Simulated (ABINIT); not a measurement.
## Li3OBr (Pm-3m): G0W0 in ABINIT against the plane-wave cutoff

Wanted: the cheapest plane-wave cutoff that holds the gap of Li3OBr (Pm-3m).

Program: ABINIT 10.8.3. Level of theory: LDA and many-body steps on it, plane waves. Results are calculated unless marked as measured.

### Step 1. Set-up

It takes space group Pm-3m (No. 221, cubic). The conventional cell has a = 3.949 Å, b = 3.949 Å, c = 3.949 Å, α = 90.00°, β = 90.00°, γ = 90.00°. Nearest to Li lie 2 O at 1.97 Å and 8 Li at 2.79 Å and 4 Br at 2.79 Å. Nearest to Br lie 12 Li at 2.79 Å. O has 6 Li at 1.97 Å nearest. Farther neighbours and most contacts between anions are not listed.

As a file:

```cif
data_structure
_symmetry_space_group_name_H-M 'Pm-3m'
_symmetry_Int_Tables_number 221
_cell_length_a 3.9486
_cell_length_b 3.9486
_cell_length_c 3.9486
_cell_angle_alpha 90.000
_cell_angle_beta 90.000
_cell_angle_gamma 90.000
_cell_volume 61.57
loop_
_atom_site_label
_atom_site_type_symbol
_atom_site_symmetry_multiplicity
_atom_site_Wyckoff_symbol
_atom_site_fract_x
_atom_site_fract_y
_atom_site_fract_z
_atom_site_occupancy
Li1 Li 3 d 0.50000 0.00000 0.00000 1
Br1 Br 1 b 0.50000 0.50000 0.50000 1
O1 O 1 a 0.00000 0.00000 0.00000 1
```

The cell and positions are those that the Materials Project relaxed with its own functionals (PBE, PBE+U or r2SCAN), kept fixed.

### Step 2. Empty states on the mesh, 2×2×2 mesh, 119 bands

This step: ABINIT 10.8.3; DFT, LDA, plane waves, norm-conserving pseudopotentials.

The sums over transitions need many empty states on a uniform mesh; this step solves for them.

Contents of run.abi:

```
acell 3*1.0 Angstrom
rprim 
  3.948643000000 0.000000000000 0.000000000000
  0.000000000000 3.948643000000 0.000000000000
  0.000000000000 0.000000000000 3.948643000000
ntypat 3
znucl 3 35 8
natom 5
typat 1 1 1 2 3
xred 
  0.500000000000 0.000000000000 0.000000000000
  0.000000000000 0.000000000000 0.500000000000
  0.000000000000 0.500000000000 0.000000000000
  0.500000000000 0.500000000000 0.500000000000
  0.000000000000 0.000000000000 0.000000000000
pp_dirpath "pseudos"
pseudos "Li.upf, Br.upf, O.upf"
ecut 36
ngkpt 2 2 2
nshiftk 1
shiftk 0 0 0
kptopt 1
chksymbreak 0
irdden 1
istwfk *1
nband 119
prtvol 0
optdriver 6
gwr_task "HDIAGO"
paral_kgb 0
occopt 1
indata_prefix "in"
outdata_prefix "out"
tmpdata_prefix "tmp"
```

Command:

```
> OMP_NUM_THREADS=1 mpirun -n 4 abinit run.abi > log
```

Numbers of over 12 decimals in the logs are rounded to 6 here.

Log:

```text
.Version 10.8.3 of ABINIT. v10.8.2 released Aug 2026.

 Symmetries : space group Pm -3 m (#221); Bravais cP (primitive cubic)
[... echo of the input left out ...]
== DATASET  1 ==================================================================
-   mpi_nproc: 4, omp_nthreads: 1 (-1 if OMP is not activated)

--- !DatasetInfo
iteration_state: {dtset: 1, }
dimensions: {natom: 5, nkpt: 4, mband: 119, nsppol: 1, nspinor: 1, nspden: 1, mpw: 4337, }
cutoff_energies: {ecut:  36.0, pawecutdg:  -1.0, }
[...]
Direct band gap semiconductor
 Fundamental gap:     4.253 (eV)
   VBM:     1.879 (eV) at k: [ 5.0000E-01,  5.0000E-01,  0.0000E+00]
   CBM:     6.132 (eV) at k: [ 5.0000E-01,  5.0000E-01,  0.0000E+00]
 Direct gap:         4.253 (eV) at k: [ 5.0000E-01,  5.0000E-01,  0.0000E+00]

== END DATASET(S) ==============================================================
================================================================================

 -outvars: echo values of variables after computation  --------
           etotal      0.0000000000E+00
            nband         119
             nkpt           4
          spgroup         221
 [... the other variables as echoed above ...]

 Calculation completed.
```

Elapsed: 1.8 min, on 4 MPI ranks of Arm Neoverse N1, shared host; peak memory 4.2 GiB; 7.1 min of CPU time.

Numbers from this step:

```
gap                                                           : 4.253 eV
k of the valence top                                          : 0.5, 0.5, 0
k of the conduction bottom                                    : 0.5, 0.5, 0
least direct gap                                              : 4.253 eV
k points computed                                             : 4
lowest point of the top converged band, above the valence top : 72.5168 eV
```

On this mesh the gap is 4.253 eV.

The density comes from a self-consistent run that is not shown.

### Step 3. Empty states on the mesh, 2×2×2 mesh, 40 bands

Edit run.abi of step 2 so:

```diff
@@ -17,3 +17,3 @@
 pseudos "Li.upf, Br.upf, O.upf"
-ecut 36
+ecut 22
 ngkpt 2 2 2
@@ -23,10 +23,10 @@
 chksymbreak 0
+iscf -2
 irdden 1
 istwfk *1
-nband 119
+nband 40
+nbdbuf 4
+tolwfr 1e-09
+nstep 60
 prtvol 0
-optdriver 6
-gwr_task "HDIAGO"
-paral_kgb 0
-occopt 1
 indata_prefix "in"
```

Log:

```text
.Version 10.8.3 of ABINIT. v10.8.2 released Aug 2026.

 Symmetries : space group Pm -3 m (#221); Bravais cP (primitive cubic)
[... echo of the input left out ...]
== DATASET  1 ==================================================================
-   mpi_nproc: 4, omp_nthreads: 1 (-1 if OMP is not activated)

--- !DatasetInfo
iteration_state: {dtset: 1, }
dimensions: {natom: 5, nkpt: 4, mband: 40, nsppol: 1, nspinor: 1, nspden: 1, mpw: 2103, }
cutoff_energies: {ecut:  22.0, pawecutdg:  -1.0, }
[...]
0.80880    0.82602    0.82602    0.82602    0.82768    0.82768    0.82768    0.86975
   0.91617    1.09250    1.09250    1.18399    1.18399    1.18399    1.35055    1.35354
 prteigrs : prtvol=0 or 1, do not print more k-points.

== END DATASET(S) ==============================================================
================================================================================

 -outvars: echo values of variables after computation  --------
            nband          40
             nkpt           4
          spgroup         221
 [... the other variables as echoed above ...]

 Calculation completed.
```

Run time: 5.1 s. Hardware: 4 MPI ranks; peak memory 0.23 GiB; 20 s of CPU time.

This step gave:

- gap: 4.242 eV
- k of the valence top: 0.5, 0.5, 0
- k of the conduction bottom: 0.5, 0.5, 0
- least direct gap: 4.242 eV
- k points computed: 4
- lowest point of the top converged band, above the valence top: 26.22 eV

On this mesh the gap is 4.242 eV.

### Step 4. Empty states on the mesh, 2×2×2 mesh, 40 bands

Edit run.abi of step 3 so:

```diff
@@ -17,3 +17,3 @@
 pseudos "Li.upf, Br.upf, O.upf"
-ecut 22
+ecut 29
 ngkpt 2 2 2
```

Log:

```text
.Version 10.8.3 of ABINIT. v10.8.2 released Aug 2026.

 Symmetries : space group Pm -3 m (#221); Bravais cP (primitive cubic)
[... echo of the input left out ...]
== DATASET  1 ==================================================================
-   mpi_nproc: 4, omp_nthreads: 1 (-1 if OMP is not activated)

--- !DatasetInfo
iteration_state: {dtset: 1, }
dimensions: {natom: 5, nkpt: 4, mband: 40, nsppol: 1, nspinor: 1, nspden: 1, mpw: 3136, }
cutoff_energies: {ecut:  29.0, pawecutdg:  -1.0, }
[...]
0.80581    0.82389    0.82389    0.82389    0.82772    0.82772    0.82772    0.87113
   0.91584    1.09182    1.09182    1.18313    1.18313    1.18313    1.35262    1.35600
 prteigrs : prtvol=0 or 1, do not print more k-points.

== END DATASET(S) ==============================================================
================================================================================

 -outvars: echo values of variables after computation  --------
            nband          40
             nkpt           4
          spgroup         221
 [... the other variables as echoed above ...]

 Calculation completed.
```

The job ended after 6.8 s (4 MPI ranks; peak memory 0.25 GiB; 27 s of CPU time).

Numbers from this step:

* gap: 4.258 eV
* k of the valence top: 0.5, 0.5, 0
* k of the conduction bottom: 0.5, 0.5, 0
* least direct gap: 4.258 eV
* k points computed: 4
* lowest point of the top converged band, above the valence top: 26.25 eV

On this mesh the gap is 4.258 eV.

### Step 5. Empty states on the mesh, 2×2×2 mesh, 40 bands

Edit run.abi of step 4 so:

```diff
@@ -17,3 +17,3 @@
 pseudos "Li.upf, Br.upf, O.upf"
-ecut 29
+ecut 45
 ngkpt 2 2 2
```

Log:

```text
.Version 10.8.3 of ABINIT. v10.8.2 released Aug 2026.

 Symmetries : space group Pm -3 m (#221); Bravais cP (primitive cubic)
[... echo of the input left out ...]
== DATASET  1 ==================================================================
-   mpi_nproc: 4, omp_nthreads: 1 (-1 if OMP is not activated)

--- !DatasetInfo
iteration_state: {dtset: 1, }
dimensions: {natom: 5, nkpt: 4, mband: 40, nsppol: 1, nspinor: 1, nspden: 1, mpw: 6031, }
cutoff_energies: {ecut:  45.0, pawecutdg:  -1.0, }
[...]
0.80542    0.82343    0.82343    0.82343    0.82771    0.82771    0.82771    0.87128
   0.91579    1.09176    1.09176    1.18300    1.18300    1.18300    1.35261    1.35863
 prteigrs : prtvol=0 or 1, do not print more k-points.

== END DATASET(S) ==============================================================
================================================================================

 -outvars: echo values of variables after computation  --------
            nband          40
             nkpt           4
          spgroup         221
 [... the other variables as echoed above ...]

 Calculation completed.
```

It took 10 s on 4 MPI ranks; peak memory 0.29 GiB; 41 s of CPU time.

This step gave:

```
gap                                                           : 4.252 eV
k of the valence top                                          : 0.5, 0.5, 0
k of the conduction bottom                                    : 0.5, 0.5, 0
least direct gap                                              : 4.252 eV
k points computed                                             : 4
lowest point of the top converged band, above the valence top : 26.24 eV
```

On this mesh the gap is 4.252 eV.

### Step 6. Screening, 2×2×2 mesh, 36 bands, screening to 106.1 eV

The RPA dielectric matrix is built and inverted for each q.

This step: RPA screening on LDA, plane waves, norm-conserving pseudopotentials.

Edit run.abi of step 5 so:

```diff
@@ -17,3 +17,3 @@
 pseudos "Li.upf, Br.upf, O.upf"
-ecut 45
+ecut 22
 ngkpt 2 2 2
@@ -23,10 +23,11 @@
 chksymbreak 0
-iscf -2
-irdden 1
 istwfk *1
-nband 40
-nbdbuf 4
-tolwfr 1e-09
-nstep 60
-prtvol 0
+occopt 1
+irdwfk 1
+optdriver 3
+nband 36
+ecuteps 3.9
+inclvkb 2
+awtr 1
+symchi 1
 indata_prefix "in"
```

Log:

```text
.Version 10.8.3 of ABINIT. v10.8.2 released Aug 2026.

 Symmetries : space group Pm -3 m (#221); Bravais cP (primitive cubic)
[... echo of the input left out ...]
== DATASET  1 ==================================================================
-   mpi_nproc: 4, omp_nthreads: 1 (-1 if OMP is not activated)

--- !DatasetInfo
iteration_state: {dtset: 1, }
dimensions: {natom: 5, nkpt: 4, mband: 36, nsppol: 1, nspinor: 1, nspden: 1, mpw: 2103, }
cutoff_energies: {ecut:  22.0, pawecutdg:  -1.0, }
electrons: {nelect:   2.20000000E+01, charge:   0.00000000E+00, occopt:   1.00000000E+00, tsmear:   1.00000000E-02, }

 SCREENING: Calculation of the susceptibility and dielectric matrices

 Based on a program developped by R.W. Godby, V. Olevano, G. Onida, and L. Reining.
 Incorporated in ABINIT by V. Olevano, G.-M. Rignanese, and M. Torrent.
.Using double precision arithmetic ; gwpc =  8

[... cell and pseudopotentials left out ...]
--------------------------------------------------------------------------------

 ==== K-mesh for the wavefunctions ====
 Number of points in the irreducible wedge :     4
[... list of points left out ...]
 Together with 48 symmetry operations and time-reversal symmetry
 yields     8 points in the full Brillouin Zone.

 ==== Q-mesh for the screening function ====
 Number of points in the irreducible wedge :     4
[... list of points left out ...]
 Together with 48 symmetry operations and time-reversal symmetry
 yields     8 points in the full Brillouin Zone.

 setmesh: FFT mesh size selected  =    24x   24x   24
          total number of points  =        13824

 vcoul_init : cutoff-mode = AUXILIARY_FUNCTION
 q-points for optical limit:   1
     1)      0.000010    0.000020    0.000030

- screening: taking advantage of time-reversal symmetry
- Maximum band index for partially occupied states nbvw = 11
- Remaining bands to be divided among processors   nbcw = 25
- Number of bands treated by each node ~6

 Number of electrons calculated from density =   22.0000; Expected =   22.0000
 average of density, n =  0.052952
 r_s =    1.6520
 omega_plasma =   22.1971 [eV]

 calculating chi0 at frequencies [eV] :
  1    0.000000E+00    0.000000E+00
  2    0.000000E+00    2.219713E+01

--------------------------------------------------------------------------------
  q-point number  1        q = ( 0.000000, 0.000000, 0.000000) [r.l.u.]
--------------------------------------------------------------------------------
[... chi0 elements left out ...]
 For q-point:  0.000010 0.000020 0.000030
  dielectric constant =   4.4957
  dielectric constant without local fields =   5.0396

  Average fulfillment of the sum rule on Im[epsilon] for q-point    1 :     35.53  [%]
[... wings left out ...]
  q-point number  2        q = ( 0.500000, 0.000000, 0.000000) [r.l.u.]
--------------------------------------------------------------------------------
[... chi0 elements left out ...]
  Average fulfillment of the sum rule on Im[epsilon] for q-point    2 :     48.97  [%]

 [... 2 further q-points ...]
```

Elapsed: 4.7 s, on 4 MPI ranks; peak memory 0.3 GiB; 18 s of CPU time.

This step gave:

* ε∞ with local fields, on this mesh, along the program's q direction: 4.496
* the same without local fields: 5.040
* plasma frequency: 22.20 eV
* plane waves in the screening matrix: 171

Local fields lower ε∞ by 11 %. On a Γ-centred mesh this coarse the value itself is usually too large, while a short band sum pulls it down.

### Step 7. 22 Ha

This step: G0W0 on LDA, plane waves, norm-conserving pseudopotentials.

Edit run.abi of step 6 so:

```diff
@@ -26,8 +26,17 @@
 irdwfk 1
-optdriver 3
+optdriver 4
 nband 36
+gwcalctyp 0
+ecutsigx 22
+symsigma 1
+nkptgw 2
+kptgw 
+  0.5000000000 0.5000000000 0.0000000000
+  0.0000000000 0.0000000000 0.0000000000
+bdgw 
+  10 13
+  9 14
 ecuteps 3.9
-inclvkb 2
-awtr 1
-symchi 1
+irdscr 1
+ppmodel 1
 indata_prefix "in"
```

Log:

```text
.Version 10.8.3 of ABINIT. v10.8.2 released Aug 2026.

 Symmetries : space group Pm -3 m (#221); Bravais cP (primitive cubic)
[... echo of the input left out ...]
== DATASET  1 ==================================================================
-   mpi_nproc: 4, omp_nthreads: 1 (-1 if OMP is not activated)

--- !DatasetInfo
iteration_state: {dtset: 1, }
dimensions: {natom: 5, nkpt: 4, mband: 36, nsppol: 1, nspinor: 1, nspden: 1, mpw: 2103, }
cutoff_energies: {ecut:  22.0, pawecutdg:  -1.0, }
electrons: {nelect:   2.20000000E+01, charge:   0.00000000E+00, occopt:   1.00000000E+00, tsmear:   1.00000000E-02, }

 SIGMA: Calculation of the GW corrections

 Based on a program developped by R.W. Godby, V. Olevano, G. Onida, and L. Reining.
 Incorporated in ABINIT by V. Olevano, G.-M. Rignanese, and M. Torrent.
.Using double precision arithmetic ; gwpc =  8

[... cell and pseudopotentials left out ...]
--------------------------------------------------------------------------------

 ==== K-mesh for the wavefunctions ====
 Number of points in the irreducible wedge :     4
[... list of points left out ...]
 Together with 48 symmetry operations and time-reversal symmetry
 yields     8 points in the full Brillouin Zone.

 ==== Q-mesh for screening function ====
 Number of points in the irreducible wedge :     4
[... list of points left out ...]
 Together with 48 symmetry operations and time-reversal symmetry
 yields     8 points in the full Brillouin Zone.

 vcoul_init : cutoff-mode = AUXILIARY_FUNCTION
 q-points for optical limit:   1
     1)      0.000010    0.000020    0.000030
 setmesh: FFT mesh size selected  =    32x   32x   32
          total number of points  =        32768

 Number of electrons calculated from density =   22.0000; Expected =   22.0000
 average of density, n =  0.052952
 r_s =    1.6520
 omega_plasma =   22.1971 [eV]

 === KS Band Gaps ===
  >>>> For spin  1
   Minimum direct gap =   4.2424 [eV], located at k-point      :   0.5000  0.5000  0.0000
   Fundamental gap    =   4.2424 [eV], Top of valence bands at :   0.5000  0.5000  0.0000
                                       Bottom of conduction at :   0.5000  0.5000  0.0000
 SIGMA fundamental parameters:
 PLASMON POLE MODEL  1
 number of plane-waves for SigmaX                 2103
 number of plane-waves for SigmaC and W            171
 number of plane-waves for wavefunctions          2103
 number of bands                                    36
 number of independent spin polarizations            1
 number of spinorial components                      1
 number of k-points in IBZ                           4
 number of q-points in IBZ                           4
 number of symmetry operations                      48
 number of k-points in BZ                            8
 number of q-points in BZ                            8
 number of frequencies for dSigma/dE                 9
 frequency step for dSigma/dE [eV]                0.25
 number of omega for Sigma on real axis              0
 max omega for Sigma on real axis  [eV]           0.00
 zcut for avoiding poles [eV]                     0.10

 EPSILON^-1 parameters (SCR file):
 dimension of the eps^-1 matrix on file            171
 dimension of the eps^-1 matrix used               171
 number of plane-waves for wavefunctions          2103
 number of bands                                    36
 number of q-points in IBZ                           4
 number of frequencies                               2
 number of real frequencies                          1
 number of imag frequencies                          1

 matrix elements of self-energy operator (all in [eV])

 Perturbative Calculation

--- !SelfEnergy_ee
iteration_state: {dtset: 1, }
kpoint     : [   0.500,    0.500,    0.000, ]
spin       : 1
KS_gap     :    4.242
QP_gap     :    6.049
Delta_QP_KS:    1.806
data: !SigmaeeData |
     Band     E0 <VxcDFT>   SigX SigC(E0)      Z dSigC/dE  Sig(E)    E-E0       E
       10   1.899 -17.838 -22.704   4.501   0.774  -0.292 -18.120  -0.283   1.617
       11   1.899 -17.838 -22.704   4.501   0.774  -0.292 -18.120  -0.283   1.617
       12   6.142  -8.598  -3.580  -3.205   0.840  -0.190  -7.075   1.523   7.665
       13   7.827 -10.076  -5.067  -3.100   0.835  -0.197  -8.482   1.594   9.421

--- !SelfEnergy_ee
iteration_state: {dtset: 1, }
kpoint     : [   0.000,    0.000,    0.000, ]
spin       : 1
KS_gap     :    4.892
QP_gap     :    6.705
Delta_QP_KS:    1.814
data: !SigmaeeData |
     Band     E0 <VxcDFT>   SigX SigC(E0)      Z dSigC/dE  Sig(E)    E-E0       E
        9   1.451 -16.764 -21.416   4.237   0.780  -0.283 -17.087  -0.323   1.127
       10   1.451 -16.764 -21.416   4.237   0.780  -0.283 -17.087  -0.323   1.127
       11   1.451 -16.764 -21.416   4.237   0.780  -0.283 -17.087  -0.323   1.127
       12   6.342 -10.200  -5.169  -3.242   0.833  -0.201  -8.710   1.490   7.832
       13   8.038  -8.671  -3.722  -3.199   0.838  -0.193  -7.205   1.466   9.504
       14   8.038  -8.671  -3.722  -3.199   0.838  -0.193  -7.205   1.466   9.504

== END DATASET(S) ==============================================================
================================================================================

 -outvars: echo values of variables after computation  --------
           etotal      0.0000000000E+00
            nband          36
             nkpt           4
          spgroup         221
 [... the other variables as echoed above ...]

 Calculation completed.
```

The job ended after 4.6 s (4 MPI ranks; peak memory 0.31 GiB; 18 s of CPU time).

Numbers from this step:

```yaml
g0w0_gap_on_the_points_computed: 6.048 eV
starting_gap_on_the_mesh: 4.242 eV
k_of_the_valence_top: 0.5, 0.5, 0
k_of_the_conduction_bottom: 0.5, 0.5, 0
z_at_the_valence_top: 0.774
z_at_the_conduction_bottom: 0.84
least_direct_g0w0_gap_on_the_computed_points: 6.048 eV
```

(Continued in part 2 of 2.)

[Paths, hosts, dates, memory and timing lines, banners, echoed tables and standing remarks are left out of the program output.]

[Logs are printed without paths, hosts, clocks, repeated set-up lines and the standing remarks that a program may print on its own settings, such as how far it seeks lower states.]

[Runs of the session that timed out or met a known fault of the program may be left out.]

[Hosts, paths, dates, database ids (printed as entryN), source tags and the programs' standing remarks are cut or masked in the printed files.]

[G0W0 gaps are taken among the corrected bands and points alone; a level outside them can change the order at an edge.]

[Where the unnamed code stands beside ABINIT at settings called matched, ABINIT's density can come from a denser mesh and the files from another edition; pairs whose starting gaps differed by over 0.03 eV were left out, so agreement reads better than it is.]
